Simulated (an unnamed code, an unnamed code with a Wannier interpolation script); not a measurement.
## Settings in Wannier-interpolated G0W0: LuOBr (P4/nmm)

How do the Wannier model and the GW settings move the interpolated bands of LuOBr (P4/nmm)?

Method: maximally localised Wannier functions, LDA, plane waves, PAW, in the unnamed code.

In doubt: one-shot GW on d or f shells is unsure (steps 5, 6), so the values of those runs are not to be relied on.

### 1. Starting point

It takes space group P4/nmm (No. 129, tetragonal). Conventional cell: a = 3.765 Å, b = 3.765 Å, c = 8.354 Å, α = 90.00°, β = 90.00°, γ = 90.00°. Nearest to Lu lie 4 O at 2.18 Å and 5 Br at 3.12 to 3.85 Å and 8 Lu at 3.47 to 3.76 Å. Nearest to Br lie 5 Lu at 3.12 to 3.85 Å. O has 4 Lu at 2.18 Å nearest. Farther neighbours and most contacts between anions are not listed.

The cell and positions come from the Crystallography Open Database and are kept as given unless a step says otherwise. Spin-orbit coupling is left out unless a step names it. The default PAW set here is soft_2. Its files were made with PBE.

### 2. Wannier model on 8×8×4

Localised functions give a small Hamiltonian that interpolates between mesh points at no cost.

The input, input.yaml:

```yaml
crystal:
  lattice:
    - [3.7646, 0.0, 0.0]
    - [0.0, 3.7646, 0.0]
    - [0.0, 0.0, 8.354]
  atoms:
    - { symbol: Lu, position: [0.0, 0.5, 0.36724] }
    - { symbol: Lu, position: [0.5, 0.0, 0.63276] }
    - { symbol: Br, position: [0.5, 0.0, 0.1718] }
    - { symbol: Br, position: [0.0, 0.5, 0.8282] }
    - { symbol: O, position: [0.0, 0.0, 0.5] }
    - { symbol: O, position: [0.5, 0.5, 0.5] }
kpoints:
  mp_grid: { grid: [4, 4, 2] }
hamiltonian:
  xc: lda
scf:
  occupations: { method: fixed }
  n_extra_bands: 62
output:
  wannier:
    kmesh: [8, 8, 4]
    projections:
      - { species: Br, l: p, shell: 4 }
      - { species: Lu, l: s, shell: 6 }
      - { species: Lu, l: d, shell: 5 }
      - { species: Lu, l: f, shell: 4 }
      - { species: O, l: p, shell: 2 }
    minimise: true
    write_hr: true
    seedname: w
    conv_tol: 1.0e-07
    max_iter: 4000
    disentanglement:
      window: [3.2, 22.39]
      frozen_window: [3.2, 14.74]
      conv_tol: 1.0e-08
```

On the command line:

```
$ dft run input.yaml --threads 4 --pin off --max-ram 18432MiB --backend cpu --events-out ev --progress --plain --runs-dir out
```

Numbers of over 12 decimals in the logs are rounded to 6 here.

Output:

```text
Lu: projections on atomic orbitals take those of the free atom [Kr 4d10] 4f14 5s2 5p6 5d1 6s2, of charge +0.00 (hamiltonian.pseudopotentials.projection_atoms); the dataset's partial waves leave at most 5.1e-5 of an orbital's norm unspanned inside its sphere
scf.n_extra_bands = 62 over 38 filled bands (N_el = 76.0): the run solves 100 bands
Engine: dft, aarch64-unknown-linux-gnu
Pseudopotentials: kind: paw
Pseudopotential: Lu, paw, valence charge 25, recommended cutoff 420 eV (normal), Lu.paw
Pseudopotential: Br, paw, valence charge 7, recommended cutoff 420 eV (normal), Br.paw
Pseudopotential: O, paw, valence charge 6, recommended cutoff 420 eV (normal), O.paw
Functional definition: SPW92
  exchange = slater_x
  correlation = pw_c
Crystal: 6 atoms, lattice volume = 118.395 Å³
Basis set: ecut = 420 eV, 2331 PW (Γ)
Bands: 100, of which v1, the nominal top of the filled ones, is band 38 counted from 1 (37 counted from 0)
Symmetry: 16 space group operations
Space group: P4/nmm (ITA 129), of the structure as read, at distance tolerance 4.9e-5 Å
k-points: 12 of 32
Non-local potential: Lu, projectors of the file, l = 0: 3, l = 1: 2, l = 2: 2, l = 3: 3
Non-local potential: Br, projectors of the file, l = 0: 2, l = 1: 2, l = 2: 2
Non-local potential: O, projectors of the file, l = 0: 2, l = 1: 2, l = 2: 1
PAW form: soft (Blöchl's): semilocal exchange-correlation on the pseudo side does not see the compensation charge
PAW frozen core: Lu, regenerated for the run's functional, and the local potential with it (the file was generated under x = pbe(κ = 0.804, μ = 0.219515), c = pbe(β = 0.066725))
PAW frozen core: Br, regenerated for the run's functional, and the local potential with it (the file was generated under x = pbe(κ = 0.804, μ = 0.219515), c = pbe(β = 0.066725))
PAW frozen core: O, regenerated for the run's functional, and the local potential with it (the file was generated under x = pbe(κ = 0.804, μ = 0.219515), c = pbe(β = 0.066725))
PAW one-centre angular grid: Lu, 590 points (default); XC on 64 Gauss nodes
PAW one-centre angular grid: Br, 110 points (default); XC on 64 Gauss nodes
PAW one-centre angular grid: O, 110 points (default); XC on 64 Gauss nodes
Initial density: superposition of atomic densities (neutral atoms: chi_scale 0, normalization atom), corrected by the library's trained network
Initial wavefunctions: pseudopotential atomic-orbital guess
Functional: x = slater, c = lda
SCF iter   1: F=—  HF=-35496.667702 eV  |F-HF|=—  |Δ(HF+E_count)|=         —  Δρ=1.20e-2  dr2=1.55e-1  ethr=1.77e-3  ⟨swp⟩=5.2  Hψ=4375  notcnv=0  defer=710
preconditioner: auto → Resta (q_TF=auto, 2.534 Å⁻¹)  ε∞=2.2  [insulator: Δε(μ)=3.809 eV  Ē_g=26.847 eV  n_scr=38 (ndim 8)  ℏωp=29.0 eV  f_vac=0.096  ε∞_Penn≈2.2]
SCF iter   2: F=—  HF=-35496.634863 eV  |F-HF|=—  |Δ(HF+E_count)|=   3.28e-2  Δρ=5.87e-3  dr2=2.73e-2  ethr=2.04e-4  ⟨swp⟩=2.6  Hψ=1839  notcnv=0  defer=720
SCF iter   3: F=—  HF=-35496.628416 eV  |F-HF|=—  |Δ(HF+E_count)|=   6.45e-3  Δρ=2.05e-3  dr2=2.49e-3  ethr=3.60e-5  ⟨swp⟩=2.7  Hψ=966  notcnv=0  defer=720
SCF iter   4: F=—  HF=-35496.627955 eV  |F-HF|=—  |Δ(HF+E_count)|=   4.61e-4  Δρ=5.61e-4  dr2=2.55e-4  ethr=3.27e-6  ⟨swp⟩=2.9  Hψ=950  notcnv=0  defer=720
SCF iter   5: F=—  HF=-35496.627755 eV  |F-HF|=—  |Δ(HF+E_count)|=   2.00e-4  Δρ=1.58e-4  dr2=1.99e-5  ethr=3.35e-7  ⟨swp⟩=3.1  Hψ=1168  notcnv=0  defer=711
SCF iter   6: F=—  HF=-35496.627743 eV  |F-HF|=—  |Δ(HF+E_count)|=   1.15e-5  Δρ=6.97e-5  dr2=2.87e-6  ethr=2.62e-8  ⟨swp⟩=2.5  Hψ=1104  notcnv=0  defer=679
SCF iter   7: F=—  HF=-35496.627745 eV  |F-HF|=—  |Δ(HF+E_count)|=   1.39e-6  Δρ=1.16e-5  dr2=1.38e-7  ethr=3.78e-9  ⟨swp⟩=2.2  Hψ=963  notcnv=0  defer=678
SCF iter   8: F=-35496.627745 eV  HF=-35496.627745 eV  |F-HF|=1.56e-9  |Δ(HF+E_count)|=   3.86e-8  Δρ=2.87e-6  dr2=5.18e-9  ethr=1.32e-10  ⟨swp⟩=16.5  Hψ=11987  notcnv=0
SCF 1 converged in 8 iterations: F = -35496.627745 eV  dr2 = 5.18e-9
[...]
NSCF: frozen V_eff on 49 k-points
the Wannier pass solved 49 of the 256 points of its mesh, and has the states at the others by symmetry: states obtained by the crystal's operations at points that were solved too leave a residual of 5.74e-13 eV (read by the count's bands and the next), within 6.67e-6 eV
SCF converged after 8 iterations
Free energy (F): -35496.627745 eV
Harris-Foulkes:  -35496.627745 eV  (|F-HF|=1.56e-9)
Internal energy: -35496.627745 eV  (E = F + TS)
E sigma→0 (E₀):  -35496.627745 eV
Fermi energy:    7.863408 eV
--- Per-component energies (eV) ---
  E_band       = -153.206550
  E_kinetic    = 1456.917072
  E_local      = -21486.558145  (includes V_loc(G=0)·N_el)
  E_nonlocal   = 1420.061531
  E_hartree    = 9389.289471
  E_xc         = -1102.851062
  E_vxc        = -915.434801  (∫ρ·V_xc dr)
  E_paw        = -18888.362224  (= ΣΔE_a)
  E_vpaw       = 593.223110  (= ΣTr[D̂ρ^β])
  E_aug_tail   = 0.005078  (compensation charges beyond the density's cutoff)
  E_ewald      = -6290.373600
  E_core_change = 5.244135  (= ΣΔE_core)
  E_smearing   = -0.000000  (= −TS)
  E_closure    = 0.000000  (closes the sum)
  Σ components = -35496.627745   (vs F -35496.627745, Δ=0.00e0)
--- Band table (eV; the first three rows and the last of 12) ---
  k-point 0: bands = [... 34 lower, 7.0117, 7.7396, 7.7396, 7.8634, 11.7635, 11.7915, 13.1529, 13.2860, ... 58 higher]
  k-point 1: bands = [... 34 lower, 7.3296, 7.3296, 7.5564, 7.5564, 11.9320, 12.3076, 13.2887, 13.2951, ... 58 higher]
  k-point 2: bands = [... 34 lower, 7.1206, 7.1940, 7.5409, 7.6611, 12.8647, 13.0385, 13.7460, 13.7520, ... 58 higher]
  k-point 11: bands = [... 34 lower, 7.0342, 7.0342, 7.1271, 7.1271, 12.4678, 12.4678, 13.8870, 13.8870, ... 58 higher]
Wannier search: line search 1 of at most 4000: gauge-dependent spread (as the search counts it) 6.9787622 Å², largest recent change 6.0e0 Å² and fall left 1.9e-2 Å² against conv_tol 1.0e-7 Å², 0 stops escaped
```

It took 53 s on 4 threads of Arm Neoverse V1, shared host; peak memory 1.4 GiB.

The column dr2 measures how far the density is from self-consistency, as an energy; F and HF (Harris–Foulkes) agree once it is small.

This step gave:

```yaml
gauge_invariant_spread: 43.33 Å²
diagonal_spread: 0.02997 Å²
off_diagonal_spread: 4.369 Å²
total_spread: 47.73 Å²
least_projectability: 0.2686
localisation_steps: 73
disentanglement_steps: 182
r_m_s_interpolation_error: 6.96e-4 eV
r_m_s_error_near_the_gap: 0.001093 eV
```

Near the gap the model misses directly solved bands by 1.1 meV r.m.s. and by 9 meV at most in the window tested. This tests the starting bands, not the corrections carried with them.

### 3. Wannier model on 4×4×2

Changes to input.yaml since step 2:

```diff
@@ -21,3 +21,3 @@
   wannier:
-    kmesh: [8, 8, 4]
+    kmesh: [4, 4, 2]
     projections:
```

Output:

```text
[...]
Crystal: 6 atoms, lattice volume = 118.395 Å³
Basis set: ecut = 420 eV, 2331 PW (Γ)
Bands: 100, of which v1, the nominal top of the filled ones, is band 38 counted from 1 (37 counted from 0)
[... 1 set-up line as in the run before ...]
[...]
k-points: 12 of 32
[...]
SCF iter   1: F=—  HF=-35496.667702 eV  |F-HF|=—  |Δ(HF+E_count)|=         —  Δρ=1.20e-2  dr2=1.55e-1  ethr=1.77e-3  ⟨swp⟩=5.2  Hψ=4375  notcnv=0  defer=710
[...]
SCF iter   8: F=-35496.627745 eV  HF=-35496.627745 eV  |F-HF|=1.56e-9  |Δ(HF+E_count)|=   3.86e-8  Δρ=2.87e-6  dr2=5.18e-9  ethr=1.32e-10  ⟨swp⟩=16.5  Hψ=11987  notcnv=0
SCF 1 converged in 8 iterations: F = -35496.627745 eV  dr2 = 5.18e-9
[...]
NSCF: frozen V_eff on 15 k-points
[...]
SCF converged after 8 iterations
Free energy (F): -35496.627745 eV
[...]
Internal energy: -35496.627745 eV  (E = F + TS)
E sigma→0 (E₀):  -35496.627745 eV
Fermi energy:    7.863408 eV
[...]
--- Band table (eV; the first three rows and the last of 12) ---
  k-point 0: bands = [... 34 lower, 7.0117, 7.7396, 7.7396, 7.8634, 11.7635, 11.7915, 13.1529, 13.2860, ... 58 higher]
  k-point 1: bands = [... 34 lower, 7.3296, 7.3296, 7.5564, 7.5564, 11.9320, 12.3076, 13.2887, 13.2951, ... 58 higher]
  k-point 2: bands = [... 34 lower, 7.1206, 7.1940, 7.5409, 7.6611, 12.8647, 13.0385, 13.7460, 13.7520, ... 58 higher]
  k-point 11: bands = [... 34 lower, 7.0342, 7.0342, 7.1271, 7.1271, 12.4678, 12.4678, 13.8870, 13.8870, ... 58 higher]
[...]
WARN: <dir> 452 periodic images of 434 elements of H(R) lie 4.88e-4 to 1.95e-3 Å beyond their element's nearest image, near the 9.77e-4 Å window within which an element is shared among its images; whether they share it moves the interpolated H(k) by 3.7e-2 eV (Frobenius norm, root mean square over the Brillouin zone); at the model's own mesh points H(k) does not change
```

Elapsed: 13 s, on 4 threads; peak memory 0.58 GiB; 49 s of CPU time.

Numbers from this step:

```
gauge-invariant spread     : 39.57 Å²
diagonal spread            : 0.03780 Å²
off-diagonal spread        : 4.640 Å²
total spread               : 44.25 Å²
least projectability       : 0.2618
localisation steps         : 93
disentanglement steps      : 61
r.m.s. interpolation error : 0.009504 eV
r.m.s. error near the gap  : 0.01434 eV
```

Near the gap the model misses directly solved bands by 14.3 meV r.m.s. and by 162 meV at most in the window tested. This tests the starting bands, not the corrections carried with them.

Frozen up to 6.87 eV; above it the model need not follow the bands. Electronic bands along the path, in eV, zero at the valence-band top; v1 is the highest filled band, c1 the lowest empty one:

```csv
point,v4,v3,v2,v1,c1,c2,c3,c4
Γ,-0.85,-0.12,-0.12,0.00,3.90,3.93,5.29,5.42
halfway,-0.74,-0.67,-0.32,-0.20,5.00,5.18,5.88,5.89
X,-1.00,-1.00,-0.42,-0.42,5.37,5.37,5.68,5.68
halfway,-1.00,-1.00,-0.77,-0.77,4.72,4.72,6.22,6.22
M,-0.90,-0.90,-0.74,-0.74,4.59,4.59,6.15,6.15
halfway,-1.14,-1.00,-0.47,-0.40,4.91,5.01,6.22,6.67
Γ,-0.85,-0.12,-0.12,0.00,3.90,3.93,5.29,5.42
halfway,-0.70,-0.34,-0.19,-0.19,3.96,4.22,5.34,5.42
Z,-0.53,-0.53,-0.31,-0.31,4.07,4.44,5.43,5.43
halfway,-0.56,-0.51,-0.40,-0.34,5.11,5.36,5.80,5.81
R,-0.71,-0.71,-0.41,-0.41,5.27,5.27,5.91,5.91
halfway,-1.05,-1.05,-0.75,-0.75,5.01,5.01,6.26,6.26
A,-0.83,-0.83,-0.74,-0.74,4.60,4.60,6.02,6.02
halfway,-1.31,-0.54,-0.46,-0.44,4.91,5.30,5.96,6.48
Z,-0.53,-0.53,-0.31,-0.31,4.07,4.44,5.43,5.43
jump to X,-1.00,-1.00,-0.42,-0.42,5.37,5.37,5.68,5.68
halfway,-0.83,-0.83,-0.42,-0.42,5.32,5.32,5.80,5.80
R,-0.71,-0.71,-0.41,-0.41,5.27,5.27,5.91,5.91
jump to M,-0.90,-0.90,-0.74,-0.74,4.59,4.59,6.15,6.15
halfway,-0.86,-0.86,-0.74,-0.74,4.60,4.60,6.16,6.16
A,-0.83,-0.83,-0.74,-0.74,4.60,4.60,6.02,6.02
```

The same for Kohn-Sham, solved directly:

| point | v4 | v3 | v2 | v1 | c1 | c2 | c3 | c4 |
| --- | --- | --- | --- | --- | --- | --- | --- | --- |
| Γ | -0.85 | -0.12 | -0.12 | 0.00 | 3.90 | 3.93 | 5.29 | 5.42 |
| X | -1.00 | -1.00 | -0.42 | -0.42 | 5.37 | 5.37 | 5.68 | 5.68 |
| M | -0.90 | -0.90 | -0.74 | -0.74 | 4.59 | 4.59 | 6.15 | 6.15 |
| Γ | -0.85 | -0.12 | -0.12 | 0.00 | 3.90 | 3.93 | 5.29 | 5.42 |
| Z | -0.53 | -0.53 | -0.31 | -0.31 | 4.07 | 4.44 | 5.43 | 5.43 |
| R | -0.71 | -0.71 | -0.41 | -0.41 | 5.27 | 5.27 | 5.91 | 5.91 |
| A | -0.83 | -0.83 | -0.74 | -0.74 | 4.60 | 4.60 | 6.02 | 6.02 |
| Z | -0.53 | -0.53 | -0.31 | -0.31 | 4.07 | 4.44 | 5.43 | 5.43 |
| X | -1.00 | -1.00 | -0.42 | -0.42 | 5.37 | 5.37 | 5.68 | 5.68 |
| R | -0.71 | -0.71 | -0.41 | -0.41 | 5.27 | 5.27 | 5.91 | 5.91 |
| M | -0.90 | -0.90 | -0.74 | -0.74 | 4.59 | 4.59 | 6.15 | 6.15 |
| A | -0.83 | -0.83 | -0.74 | -0.74 | 4.60 | 4.60 | 6.02 | 6.02 |

### 4. A faulty Wannier input

Changes to input.yaml since step 3:

```diff
@@ -32,3 +32,3 @@
     conv_tol: 1.0e-07
-    max_iter: 4000
+    max_iter: 3
     disentanglement:
```

Output:

```text
Error: invalid value for `output.wannier.max_iter`: must be ≥ 5; got 3
```

It took 0.19 s on 4 threads; peak memory 0.092 GiB.

The input was rejected at the start.

The program's message: “Error: invalid value for `output.wannier.max_iter`: must be ≥ 5; got 3”

The fault put into this input: too few iterations.

### 5. G0W0: 4×4×2 mesh, 445 empty bands, screening to 140 eV

G0W0 replaces the xc potential by the self-energy, built once from these orbitals. Only a window of levels is corrected, while the sums run over the empty bands that the input names.

This step: G0W0 on LDA, plane waves, PAW.

input.yaml, the sections that differ from step 4:

```yaml
scf:
  occupations: { method: fixed }
gw:
  n_empty_bands: 445
  ecut_chi: 140.0
  qp_bands: [v26, c8]
  screening: { model: contour_deformation }
# crystal, kpoints, hamiltonian: as in step 4
# output: removed
```

Output:

```text
[...]
Crystal: 6 atoms, lattice volume = 118.395 Å³
Basis set: ecut = 420 eV, 2331 PW (Γ)
Bands: 46, of which v1, the nominal top of the filled ones, is band 38 counted from 1 (37 counted from 0)
[... 1 set-up line as in the run before ...]
[...]
k-points: 12 of 32
[...]
11    30      5.2929   -76.1852    11.6836   -61.8522  0.7289     2.4963     2.6436  root ?
[...]
11    43     14.1100    -8.6650    -4.4848   -14.2682  0.8147    15.2419    15.2283  root
    11    44     14.1100    -8.6650    -4.4848   -14.2682  0.8147    15.2419    15.2283  root
    11    45     14.6544   -10.9166    -4.7905   -16.9724  0.8029    15.9396    15.9196  root
    11    46     14.6544   -10.9166    -4.7905   -16.9724  0.8029    15.9396    15.9196  root
[key lines of the parts left out:]
SCF converged after 8 iterations
Free energy (F): -35496.627745 eV
Fermi energy:    7.863415 eV
```

It took 15 min on 4 threads; peak memory 1.8 GiB.

The G0W0 gap on the mesh is 5.859 eV.

### 6. G0W0: 4×4×2 mesh, 206 empty bands, screening to 84 eV, plasmon pole

Changes to input.yaml since step 5:

```diff
@@ -19,5 +19,5 @@
 gw:
-  n_empty_bands: 445
-  ecut_chi: 140.0
+  n_empty_bands: 206
+  ecut_chi: 84
   qp_bands: [v26, c8]
-  screening: { model: contour_deformation }
+  screening: { model: godby_needs }
```

Output:

```text
[...]
Crystal: 6 atoms, lattice volume = 118.395 Å³
Basis set: ecut = 420 eV, 2331 PW (Γ)
Bands: 46, of which v1, the nominal top of the filled ones, is band 38 counted from 1 (37 counted from 0)
[... 1 set-up line as in the run before ...]
[...]
k-points: 12 of 32
[...]
10    28      5.2808   -71.9374     9.9910   -58.3665  0.7827     1.5981     1.7009  root ?
[...]
11    43     14.1100    -8.6650    -4.2879   -14.2682  0.8377    15.4360    15.4253  root
    11    44     14.1100    -8.6650    -4.2879   -14.2682  0.8377    15.4360    15.4253  root
    11    45     14.6544   -10.9166    -4.5124   -16.9724  0.8271    16.2038    16.1976  root
    11    46     14.6544   -10.9166    -4.5124   -16.9724  0.8271    16.2038    16.1976  root
[key lines of the parts left out:]
SCF converged after 8 iterations
Free energy (F): -35496.627745 eV
Fermi energy:    7.863415 eV
```

Elapsed: 3.7 min, on 4 threads; peak memory 0.84 GiB; 14 min of CPU time.

The G0W0 gap on the mesh is 5.720 eV.

### 7. Interpolated results

Times are wall times on 4 threads of Arm Neoverse V1, shared host, good to a factor of about two.

```csv
GW mesh,empty bands,cutoff (eV),frequency,gap on mesh (eV),gap over zone (eV),direct gap (eV),valence width (eV),GW time
4×4×2,445,140,contour deformation,5.859,5.835,5.859,4.426,15 min
4×4×2,206,84,plasmon pole,5.720,5.696,5.719,7.530,3.7 min
```

### 8. Results

```
4×4×2 mesh, 445 empty bands, screening to 140 eV              : 5.83 eV
4×4×2 mesh, 206 empty bands, screening to 84 eV, plasmon pole : 5.70 eV
```

**Reading.** The largest change, −0.14 eV in the gap over the zone, comes with 4×4×2 mesh, 206 empty bands, screening to 84 eV, plasmon pole. The first run is a reference, not a converged one, and where a row moves several settings no single cause can be named. Coarser Wannier mesh (4×4×2): the miss near the gap goes from 1 (the model on 8×8×4) to 14 meV and the total spread from 47.7 to 44.2 Å². With 4×4×2 mesh, 206 empty bands, screening to 84 eV, plasmon pole the gap over the zone moves by −0.14 eV and that on the mesh by −0.14 eV. Gaps over the zone and on the mesh differ where an edge lies off the mesh, or where a GW run starts from another density: the starting gap over the zone is 3.873 eV, on the GW meshes it is 3.900 eV. The 4×4×2 mesh is coarse for this cell (its supercell is 15 Å along the shortest edge). The RPA ε∞ on it, from the LDA start, is 3.71 and 4.62; such meshes misread the long-range screening, most where the gap is narrow. The many-body steps are scalar-relativistic: spin-orbit coupling is not in them.

[Paths, hosts, dates, memory and timing lines, banners, echoed tables and standing remarks are left out of the program output.]

[Logs are printed without paths, hosts, clocks, repeated set-up lines and the standing remarks that a program may print on its own settings, such as how far it seeks lower states.]

[Runs of the session that timed out or met a known fault of the program may be left out.]

[Hosts, paths, dates, database ids (printed as entryN), source tags and the programs' standing remarks are cut or masked in the printed files.]
